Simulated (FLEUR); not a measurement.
# Magnetic state of CoTe from several starts

Aim: find out whether CoTe carries moments, and which collinear order costs least.

Calculated with FLEUR MaX-R8.1; LDA (VWN) with U = 3.5 eV on Co d; all-electron FLAPW, Dirac cores, scalar-relativistic bands.

The database entry behind the starting cell differs from later determinations by our own check (0.1 to 0.3 % short, probably kX units), so it need not match the best structure at ambient conditions.

### Step 1. The starting structure

The structure is hexagonal, space group P6_3/mmc (No. 194). Conventional cell: a = 3.886 Å, b = 3.886 Å, c = 5.360 Å, α = 90.00°, β = 90.00°, γ = 120.00°. Nearest to Co lie 6 Te at 2.61 Å and 2 Co at 2.68 Å. Te has 6 Co at 2.61 Å nearest. Farther neighbours and most contacts between anions are not listed.

As a file:

```cif
data_structure
_symmetry_space_group_name_H-M 'P6_3/mmc'
_symmetry_Int_Tables_number 194
_cell_length_a 3.8860
_cell_length_b 3.8860
_cell_length_c 5.3600
_cell_angle_alpha 90.000
_cell_angle_beta 90.000
_cell_angle_gamma 120.000
_cell_volume 70.10
loop_
_atom_site_label
_atom_site_type_symbol
_atom_site_symmetry_multiplicity
_atom_site_Wyckoff_symbol
_atom_site_fract_x
_atom_site_fract_y
_atom_site_fract_z
_atom_site_occupancy
Co1 Co 2 a 0.00000 0.00000 0.00000 1
Te1 Te 2 c 0.33333 0.66667 0.25000 1
```

### Step 2. Run 1 (ferro ++)

The parallel start is the test of whether parallel moments hold. A Hubbard U acts on the open shell, since semilocal functionals spread its electrons too much.

inpgen writes inp.xml from crystal.txt; cutoffs, mixing, functional, smearing and local orbitals are then set in the file. The k list default-1 (kpts.xml, not shown) is a Γ-centred 6×6×6 mesh; where the ranks do not divide the number of points, some are split in two of half the weight.

inp.xml reads:

```
<?xml version="1.0" encoding="UTF-8" standalone="no"?>
<fleurInput fleurInputVersion="0.39">
   <comment>
      CoTe
   </comment>
   <calculationSetup>
      <cutoffs Kmax="3.6" Gmax="10.8" GmaxXC="10.8" numbands="0"/>
      <scfLoop itmax="130" minDistance="0.0001" maxIterBroyd="15" imix="Anderson" alpha="0.05" precondParam="0.0" spinf="2.0" sdNocoIR="T"/>
      <coreElectrons ctail="T" frcor="F" kcrel="0" coretail_lmax="0"/>
      <xcFunctional name="vwn" relativisticCorrections="F"/>
      <magnetism jspins="2"/>
      <soc l_soc="F" theta="0.0" phi="0.0" spav="F"/>
      <expertModes spex="0" secvar="F"/>
      <geometryOptimization l_f="F" forcealpha="1.0" forcemix="BFGS" epsdisp="0.00001" epsforce="0.00001"/>
      <ldaU l_linMix="F" mixParam="0.05" spinf="1.0"/>
   </calculationSetup>
   <cell>
      <bzIntegration valenceElectrons="66.0" mode="hist" fermiSmearingEnergy="0.00293995">
         <kPointListSelection listName="default-1"/>
         <xi:include xmlns:xi="http://www.w3.org/2001/XInclude" href="kpts.xml"> </xi:include>
      </bzIntegration>
      <xi:include xmlns:xi="http://www.w3.org/2001/XInclude" href="sym.xml"> </xi:include>
      <bulkLattice scale="1.0">
         <bravaisMatrix>
            <row-1>    7.3434757201955998     0.0000000000000000     0.0000000000000000</row-1>
            <row-2>   -3.6717378600977999     6.3596365257516565     0.0000000000000000</row-2>
            <row-3>    0.0000000000000000     0.0000000000000000    10.1289320278560009</row-3>
         </bravaisMatrix>
      </bulkLattice>
   </cell>
   <atomSpecies>
      <species name="Cobalt (Co3.000" element="Co" atomicNumber="27">
         <mtSphere radius="2.41" gridPoints="797" logIncrement="0.015"/>
         <atomicCutoffs lmax="10" lnonsphr="8"/>
         <electronConfig flipSpins="F">
            <coreConfig>(1s1/2) (2s1/2) (2p1/2) (2p3/2)</coreConfig>
            <valenceConfig>(3s1/2) (3p1/2) (3p3/2) (4s1/2) (3d3/2) (3d5/2)</valenceConfig>
            <stateOccupation state="(3d3/2)" spinUp="2.0" spinDown="0.8"/>
            <stateOccupation state="(3d5/2)" spinUp="3.0" spinDown="1.2"/>
         </electronConfig>
         <energyParameters s="4" p="4" d="3" f="4"/>
         <ldaU l="2" U="3.5" J="0.0" l_amf="F"/>
         <lo type="SCLO" l="0" n="3" eDeriv="0"/>
         <lo type="SCLO" l="1" n="3" eDeriv="0"/>
      </species>
      <species name="Tellurium (Te)" element="Te" atomicNumber="52">
         <mtSphere radius="2.41" gridPoints="797" logIncrement="0.016"/>
         <atomicCutoffs lmax="10" lnonsphr="8"/>
         <electronConfig flipSpins="F">
            <coreConfig>(1s1/2) (2s1/2) (2p1/2) (2p3/2) (3s1/2) (3p1/2) (3p3/2) (4s1/2) (3d3/2) (3d5/2) (4p1/2) (4p3/2)</coreConfig>
            <valenceConfig>(5s1/2) (4d3/2) (4d5/2) (5p1/2) (5p3/2)</valenceConfig>
            <stateOccupation state="(5p1/2)" spinUp="0.666667" spinDown="0.666667"/>
            <stateOccupation state="(5p3/2)" spinUp="1.333333" spinDown="1.333333"/>
         </electronConfig>
         <energyParameters s="5" p="5" d="5" f="4"/>
         <lo type="SCLO" l="2" n="4" eDeriv="0"/>
      </species>
   </atomSpecies>
   <atomGroups>
      <atomGroup species="Cobalt (Co3.000">
         <relPos label="                   1">.0000000000 .0000000000 .0000000000</relPos>
         <relPos label="                   2">.0000000000 .0000000000 1.000/2.000</relPos>
         <force calculate="T" relaxXYZ="TTT"/>
      </atomGroup>
      <atomGroup species="Tellurium (Te)">
         <relPos label="                   3">1.000/3.000 -1.000/3.000 1.000/4.000</relPos>
         <relPos label="                   4">-1.000/3.000 1.000/3.000 -1.000/4.000</relPos>
         <force calculate="T" relaxXYZ="TTT"/>
      </atomGroup>
   </atomGroups>
   <output dos="F" band="F" slice="F">
      <bandDOS minEnergy="-.5*Htr" maxEnergy="0.5*Htr" sigma="0.015" storeEVData="T"/>
      <plotting iplot="0" polar="F">
         <plot TwoD="T" vec1="  1.0  0.0  0.0" vec2="  0.0  1.0  0.0" vec3="  0.0  0.0  1.0" zero="  0.0  0.0  0.0" file="plot"/>
      </plotting>
      <moessbauerParams electricFieldGradient="F" isomerShift="F" coreHyperfine="F" valenceHyperfine="F"/>
   </output>
</fleurInput>
```

crystal.txt reads:

```
CoTe
&input film=F cartesian=F /
3.88600000000  0.00000000000  0.00000000000
-1.94300000000  3.36537471910  0.00000000000
0.00000000000  0.00000000000  5.36000000000
1.8897261246
1.0 1.0 1.0

4
27 0.00000000000  0.00000000000  0.00000000000 : 3.000
27 0.00000000000  0.00000000000  0.50000000000 : 3.000
52 0.33333333333  0.66666666667  0.25000000000
52 0.66666666667  0.33333333333  0.75000000000

&kpt div1=6 div2=6 div3=6 gamma=T /
```

On the command line:

```sh
$ OMP_NUM_THREADS=1 inpgen -f crystal.txt > inpgen.log  # inp.xml is then edited as shown
$ OMP_NUM_THREADS=1 mpirun -n 4 fleur_MPI > fleur.log
```

The log of the run:

```text
Welcome to FLEUR        (www.flapw.de)
      MaX-Release 8.1          (www.max-centre.eu)

 ========== k-point set info ==========
 Selected k-point list: default-1
 k-point list type: mesh
 6 x 6 x 6
 Number of k points: 28

 ------------Calculation Setup---------------------------
 Number of MPI-tasks      :            4
 Number of PE/node        :            4
 Number of OMP-threads    :            1
 k-points in parallel     :            4
 pe's per k-point         :            1
 No of k-point loops      :            7
 Eigenvalue solver        :       lapack
 Number of basis functions:          428
 Approximate size of matrices (H+S) per k-point:         0.003 GB
 --------------------------------------------------------
 no density matrix found ... skipping LDA+U
 Reset of history
 Iteration:     1   Distance:      43.94000617 me/bohr^3
 Iteration:     2   Distance:      40.02089828 me/bohr^3
 Iteration:     3   Distance:      34.09267343 me/bohr^3
 Iteration:     4   Distance:      27.04588636 me/bohr^3
 Iteration:     5   Distance:      20.23774852 me/bohr^3
 Iteration:     6   Distance:       7.63284769 me/bohr^3
 Iteration:     7   Distance:       3.72774382 me/bohr^3
 Iteration:     8   Distance:       2.87639237 me/bohr^3
 Iteration:     9   Distance:       2.76486331 me/bohr^3
 Iteration:    10   Distance:       1.43943859 me/bohr^3
[... 15 iterations left out ...]
 Iteration:    26   Distance:       0.01659234 me/bohr^3
 Iteration:    27   Distance:       0.01080564 me/bohr^3
 Iteration:    28   Distance:       0.00615455 me/bohr^3
 Iteration:    29   Distance:       0.00361506 me/bohr^3
 Iteration:    30   Distance:       0.00213392 me/bohr^3
 Iteration:    31   Distance:       0.00201449 me/bohr^3
 Iteration:    32   Distance:       0.00157991 me/bohr^3
 Iteration:    33   Distance:       0.00050841 me/bohr^3
 Iteration:    34   Distance:       0.00018864 me/bohr^3
 Iteration:    35   Distance:       0.00007356 me/bohr^3

 ********************************************************************
 Run finished successfully
 Stop message:
   all done
 ********************************************************************

--- out.xml (last complete iteration) ---
<iteration numberForCurrentRun="   35" overallNumber="   35">
         [... left out ...]
         <bandgap value="0.0000000000" units="eV"/>
         <sumValenceSingleParticleEnergies value="-46.9051449922" units="Htr"/>
         <FermiEnergy value="0.3653365781" units="Htr"/>
         <valenceDensity>
            <mtCharges spin="1">
               <mtCharge atomType="1" total="8.8860807" s="1.2021998" p="3.2250562" d="4.4418419" f="0.0138232"/>
               <mtCharge atomType="2" total="6.6862197" s="0.7022606" p="0.9404687" d="5.0248238" f="0.0152060"/>
            </mtCharges>
            <mtCharges spin="2">
               <mtCharge atomType="1" total="7.5271286" s="1.1917554" p="3.2162097" d="3.1011921" f="0.0147511"/>
               <mtCharge atomType="2" total="6.7945243" s="0.6811938" p="1.0782613" d="5.0191410" f="0.0129609"/>
            </mtCharges>
            <spinDependentCharge spin="1" total="34.1940664" interstitial="3.0494657" mtSpheres="31.1446008"/>
            <spinDependentCharge spin="2" total="31.8059336" interstitial="3.1626277" mtSpheres="28.6433058"/>
            <totalCharge value="66.0000000000"/>
         </valenceDensity>
         [... left out ...]
         <allElectronCharges>
            <spinDependentCharge spin="1" total="80.1940664" interstitial="3.0505949" mtSpheres="77.1434715"/>
            <spinDependentCharge spin="2" total="77.8059336" interstitial="3.1637619" mtSpheres="74.6421717"/>
            <totalCharge value="157.9999999801"/>
         </allElectronCharges>
         <magneticMomentsInMTSpheres units="muBohr">
            <globalMagMoment atomType="1" vec="0.00000   0.00000   1.35895"/>
            <localMagMoment atomType="1" vec="0.00000   0.00000   1.35895"/>
            <globalMagMoment atomType="2" vec="0.00000   0.00000  -0.10830"/>
            <localMagMoment atomType="2" vec="0.00000   0.00000  -0.10830"/>
         </magneticMomentsInMTSpheres>
         <moessbauerParams unitsHFF="kG" unitsIS="e/bohr^3" unitsEFG="Htr/bohr^2">
         </moessbauerParams>
         <totalEnergy value="   -16364.7715410376" units="Htr">
            <sumOfEigenvalues value="    -9834.4304369190">
               <coreElectrons value="-9787.5252919268"/>
               <valenceElectrons value="-46.9051449922"/>
            </sumOfEigenvalues>
            <densityCoulombPotentialIntegral value="-26412.3559391436"/>
            <densityEffectivePotentialIntegral value="-27016.8424798866"/>
            <chargeDenXCDenIntegral value="-456.0054245575"/>
            <FockExchangeEnergyValence value="0.0000000000"/>
            <FockExchangeEnergyCore value="0.0000000000"/>
            <atomTypeDependentContributions atomType="1">
               <electronNucleiInteractionDifferentMTs value="3339.0699397637"/>
               <MadelungTerm value="-16.0381886773"/>
            </atomTypeDependentContributions>
            <atomTypeDependentContributions atomType="2">
               <electronNucleiInteractionDifferentMTs value="16463.5193383183"/>
               <MadelungTerm value="-67.1889774121"/>
            </atomTypeDependentContributions>
            <dftUCorrection value="-0.8162542955"/>
            <tkbTimesEntropy value="0.0013503980"/>
            <freeEnergy value="-16364.7728914356"/>
            <extrapolationTo0K value="-16364.7722162366"/>
         </totalEnergy>
         <ldaUDensityMatrix>
            <densityMatrixFor spin="1" atomType="1" uIndex="1" l="2" U="3.50000000" J="0.00000000">
               (+0.88651,+0.00000) (+0.00000,+0.00000) (+0.00000,+0.00000) (+0.00000,-0.02197) (+0.00000,+0.00000)
               (+0.00000,+0.00000) (+0.88874,+0.00000) (+0.00000,+0.00000) (+0.00000,+0.00000) (+0.00000,+0.02197)
               (+0.00000,+0.00000) (+0.00000,+0.00000) (+0.89133,+0.00000) (+0.00000,+0.00000) (+0.00000,+0.00000)
               (+0.00000,+0.02197) (+0.00000,+0.00000) (+0.00000,+0.00000) (+0.88874,+0.00000) (+0.00000,+0.00000)
               (+0.00000,+0.00000) (+0.00000,-0.02197) (+0.00000,+0.00000) (+0.00000,+0.00000) (+0.88651,+0.00000)
            </densityMatrixFor>
            <densityMatrixFor spin="2" atomType="1" uIndex="1" l="2" U="3.50000000" J="0.00000000">
               (+0.67231,+0.00000) (+0.00000,+0.00000) (+0.00000,+0.00000) (+0.00000,-0.30117) (+0.00000,+0.00000)
               (+0.00000,+0.00000) (+0.45460,+0.00000) (+0.00000,+0.00000) (+0.00000,+0.00000) (+0.00000,+0.30117)
               (+0.00000,+0.00000) (+0.00000,+0.00000) (+0.84738,+0.00000) (+0.00000,+0.00000) (+0.00000,+0.00000)
               (+0.00000,+0.30117) (+0.00000,+0.00000) (+0.00000,+0.00000) (+0.45460,+0.00000) (+0.00000,+0.00000)
               (+0.00000,+0.00000) (+0.00000,-0.30117) (+0.00000,+0.00000) (+0.00000,+0.00000) (+0.67231,+0.00000)
            </densityMatrixFor>
         </ldaUDensityMatrix>
         <ldaUDensityMatrixConvergence>
            <distance spin="1" distance="0.000002"/>
            <distance spin="2" distance="0.000003"/>
         </ldaUDensityMatrixConvergence>
         <densityConvergence units="me/bohr^3">
            <chargeDensity spin="1" distance="0.0000411012"/>
            <chargeDensity spin="2" distance="0.0000482053"/>
            <overallChargeDensity distance="0.0000735624"/>
            <spinDensity distance="0.0000511339"/>
         </densityConvergence>
      </iteration>
```

Run time: 32 s. Hardware: 4 MPI ranks of Intel Xeon 6975P-C (Granite Rapids), shared host; peak memory 0.29 GiB; 2.1 min of CPU time.

Spin moment in the muffin-tin sphere by atom:

```csv
atom,spin moment in the muffin-tin sphere (μB)
Co1,1.36
Co2,1.36
Te3,-0.11
Te4,-0.11
```

Read from the output:

```
free energy                                                       : -445308.1560 eV
program's band gap on this mesh (in a metal only a level spacing) : 0 eV
magnetization                                                     : 2.388 μB
final state                                                       : ferromagnetic, with opposed induced moments
```

After 35 cycles the largest moment stands at 1.36 μB.

(Part 1 of 3 ends here.)

[Logs and program files are shortened in this print: banners, set-up blocks, solver, clock and traceback lines can be left out without a mark of their own.]

[Logs are printed without paths, hosts, clocks, repeated set-up lines and the standing remarks that a program may print on its own settings, such as how far it seeks lower states.]

[Hosts, paths, dates, database ids (printed as entryN), source tags and the programs' standing remarks are cut or masked in the printed files.]

[Where a cell is said to come from a database of computed structures, the database is the Materials Project.]
